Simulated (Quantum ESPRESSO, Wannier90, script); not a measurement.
# NaNiO2: a test of exchange couplings that could not be completed, part 2 of 2

Aim: exchange couplings of NaNiO2 from a Wannier model, and a test of them on the energies of other orders.

Quantum ESPRESSO, Wannier90 and TB2J; PBE with U = 6 eV on Ni, plane waves, collinear spins.

So far. Step 2 (Self-consistent run): The run ends ferromagnetic, in the typed pattern.

## 8. Order ferro +

Level of this step: PBE+U plane-wave DFT, collinear spins, PseudoDojo norm-conserving scalar-relativistic potentials (Quantum ESPRESSO).

Input file order.in:

```
&control
  calculation = 'scf', prefix = 'w', outdir = './tmp', pseudo_dir = './pseudo'
/
&system
  ibrav = 0, nat = 4, ntyp = 3
  ecutwfc = 100
  occupations = 'smearing', smearing = 'fd', degauss = 0.003675
  nspin = 2
  starting_magnetization(2) = 0.167
/
&electrons
  conv_thr = 1e-07, mixing_beta = 0.25, mixing_mode = 'local-TF', electron_maxstep = 100
/
CELL_PARAMETERS angstrom
 2.66500000 -1.43000000 0.00000000
 2.66500000 1.43000000 0.00000000
 -1.95765926 0.00000000 5.23599754
ATOMIC_SPECIES
 Na 1.0 Na.upf
 Ni 1.0 Ni.upf
 O 1.0 O.upf
ATOMIC_POSITIONS crystal
 Na 0.50000000 0.50000000 0.50000000
 Ni 0.00000000 0.00000000 0.00000000
 O 0.27800000 0.27800000 0.79500000
 O 0.72200000 0.72200000 0.20500000
K_POINTS automatic
 12 12 6 0 0 0
HUBBARD ortho-atomic
 U Ni-3d 6.0
```

Launch:

```
$ OMP_NUM_THREADS=1 mpirun -n 4 pw.x -nk 4 -in order.in > order.out
```

Output:

```text
[excerpt: banner, timings and solver notes left out]
[banner, memory and clock lines left out]
     bravais-lattice index     =            0
     lattice parameter (alat)  =       5.7153  a.u.
     unit-cell volume          =     269.3142 (a.u.)^3
     number of atoms/cell      =            4
     number of atomic types    =            3
     number of electrons       =        39.00
[...]
ewald contribution        =    -284.86759719 Ry
     Hubbard energy            =       0.12350492 Ry
     total magnetization       =     1.00 Bohr mag/cell
     absolute magnetization    =     1.69 Bohr mag/cell
     convergence has been achieved in  19 iterations
     XML data file, charge density, pseudopotentials, collected wavefunctions
                                        0.00s GPU  (    6476 calls)
     Hubbard U routines
     Hubbard U routines
[key lines of the parts left out:]
!    total energy              =    -493.00528265 Ry
the Fermi energy is     8.9127 ev
```

Elapsed: 6.2 min, on 4 MPI ranks of Arm Neoverse V1, shared host.

The run ends ferromagnetic, with a largest moment of 1.25 μB and 0.000 eV an atom from the first run.

## 9. Order antiferro q=(1/2,1/2,1/2) +−

Input file order.in:

```
&control
  calculation = 'scf', prefix = 'w', outdir = './tmp', pseudo_dir = './pseudo'
/
&system
  ibrav = 0, nat = 8, ntyp = 4
  ecutwfc = 100
  occupations = 'smearing', smearing = 'fd', degauss = 0.003675
  nspin = 2
  starting_magnetization(2) = 0.167
  starting_magnetization(3) = -0.167
/
&electrons
  conv_thr = 1e-07, mixing_beta = 0.25, mixing_mode = 'local-TF', electron_maxstep = 100
/
CELL_PARAMETERS angstrom
 5.33000000 -2.86000000 0.00000000
 5.33000000 0.00000000 0.00000000
 0.70734074 -1.43000000 5.23599754
ATOMIC_SPECIES
 Na 1.0 Na.upf
 Ni1 1.0 Ni.upf
 Ni2 1.0 Ni.upf
 O 1.0 O.upf
ATOMIC_POSITIONS crystal
 Na 0.75000000 0.50000000 0.50000000
 Na 0.25000000 0.50000000 0.50000000
 Ni1 0.00000000 0.00000000 0.00000000
 Ni2 0.50000000 0.00000000 0.00000000
 O 0.60250000 0.27800000 0.79500000
 O 0.10250000 0.27800000 0.79500000
 O 0.89750000 0.72200000 0.20500000
 O 0.39750000 0.72200000 0.20500000
K_POINTS automatic
 12 12 12 0 0 0
HUBBARD ortho-atomic
 U Ni1-3d 6.0
 U Ni2-3d 6.0
```

Output:

```text
[excerpt: banner, timings and solver notes left out]
[banner, memory and clock lines left out]
     bravais-lattice index     =            0
     lattice parameter (alat)  =      11.4307  a.u.
     unit-cell volume          =     538.6284 (a.u.)^3
     number of atoms/cell      =            8
     number of atomic types    =            4
     number of electrons       =        78.00
     number of Kohn-Sham states=           47
     kinetic-energy cutoff     =     100.0000  Ry
[...]
total energy              =    -985.98071413 Ry
     estimated scf accuracy    <       0.01158565 Ry
     total magnetization       =     0.00 Bohr mag/cell
     absolute magnetization    =     3.81 Bohr mag/cell
     iteration #  9     ecut=   100.00 Ry     beta= 0.25
     total energy              =    -986.00293125 Ry
     estimated scf accuracy    <       0.08919875 Ry
     total magnetization       =    -0.00 Bohr mag/cell
     absolute magnetization    =     3.61 Bohr mag/cell
     iteration # 10     ecut=   100.00 Ry     beta= 0.25
     iteration # 10     ecut=   100.00 Ry     beta= 0.25
```

It took 48 min on 4 MPI ranks.

The run was cut off at its time limit.

## 10. Order antiferro q=(1/2,1/2,0) +−

order.in: that of step 9 with these lines changed.

```diff
@@ -17,3 +17,3 @@
  5.33000000 0.00000000 0.00000000
- 0.70734074 -1.43000000 5.23599754
+ -1.95765926 0.00000000 5.23599754
 ATOMIC_SPECIES
@@ -24,12 +24,12 @@
 ATOMIC_POSITIONS crystal
- Na 0.75000000 0.50000000 0.50000000
- Na 0.25000000 0.50000000 0.50000000
+ Na 0.00000000 0.50000000 0.50000000
+ Na 0.50000000 0.50000000 0.50000000
  Ni1 0.00000000 0.00000000 0.00000000
  Ni2 0.50000000 0.00000000 0.00000000
- O 0.60250000 0.27800000 0.79500000
- O 0.10250000 0.27800000 0.79500000
- O 0.89750000 0.72200000 0.20500000
- O 0.39750000 0.72200000 0.20500000
+ O 0.00000000 0.27800000 0.79500000
+ O 0.50000000 0.27800000 0.79500000
+ O 0.00000000 0.72200000 0.20500000
+ O 0.50000000 0.72200000 0.20500000
 K_POINTS automatic
- 12 12 12 0 0 0
+ 12 12 6 0 0 0
 HUBBARD ortho-atomic
```

Output:

```text
[excerpt: banner, timings and solver notes left out]
[banner, memory and clock lines left out]
     bravais-lattice index     =            0
     lattice parameter (alat)  =      11.4307  a.u.
     unit-cell volume          =     538.6284 (a.u.)^3
     number of atoms/cell      =            8
     number of atomic types    =            4
     number of electrons       =        78.00
     number of Kohn-Sham states=           47
     kinetic-energy cutoff     =     100.0000  Ry
[...]
total energy              =    -986.00273729 Ry
     estimated scf accuracy    <       0.10047175 Ry
     total magnetization       =    -0.00 Bohr mag/cell
     absolute magnetization    =     3.59 Bohr mag/cell
     iteration # 10     ecut=   100.00 Ry     beta= 0.25
     total energy              =    -986.00731960 Ry
     estimated scf accuracy    <       0.03488988 Ry
     total magnetization       =    -0.00 Bohr mag/cell
     absolute magnetization    =     3.67 Bohr mag/cell
     iteration # 11     ecut=   100.00 Ry     beta= 0.25
     iteration # 11     ecut=   100.00 Ry     beta= 0.25
```

Run time: 29 min. Hardware: 4 MPI ranks.

The run was cut off at its time limit.

## 11. Summary of results

- test of the couplings: not completed

**Reading.** Fewer than two orders converged with their typed signs and full moments, so there is no difference of energies to predict.

[Logs and program files are shortened in this print: banners, set-up blocks, solver, clock and traceback lines can be left out without a mark of their own.]

[Logs are printed without paths, hosts, clocks, repeated set-up lines and the standing remarks that a program may print on its own settings, such as how far it seeks lower states.]

[Hosts, paths, dates, database ids (printed as entryN), source tags and the programs' standing remarks are cut or masked in the printed files.]

[Where a cell is said to come from a database of computed structures, the database is the Materials Project.]

[Lattice constants of own cells that a recipe calls measured were typed without a cited source.]

[This study's Quantum ESPRESSO runs used version 7.5.]
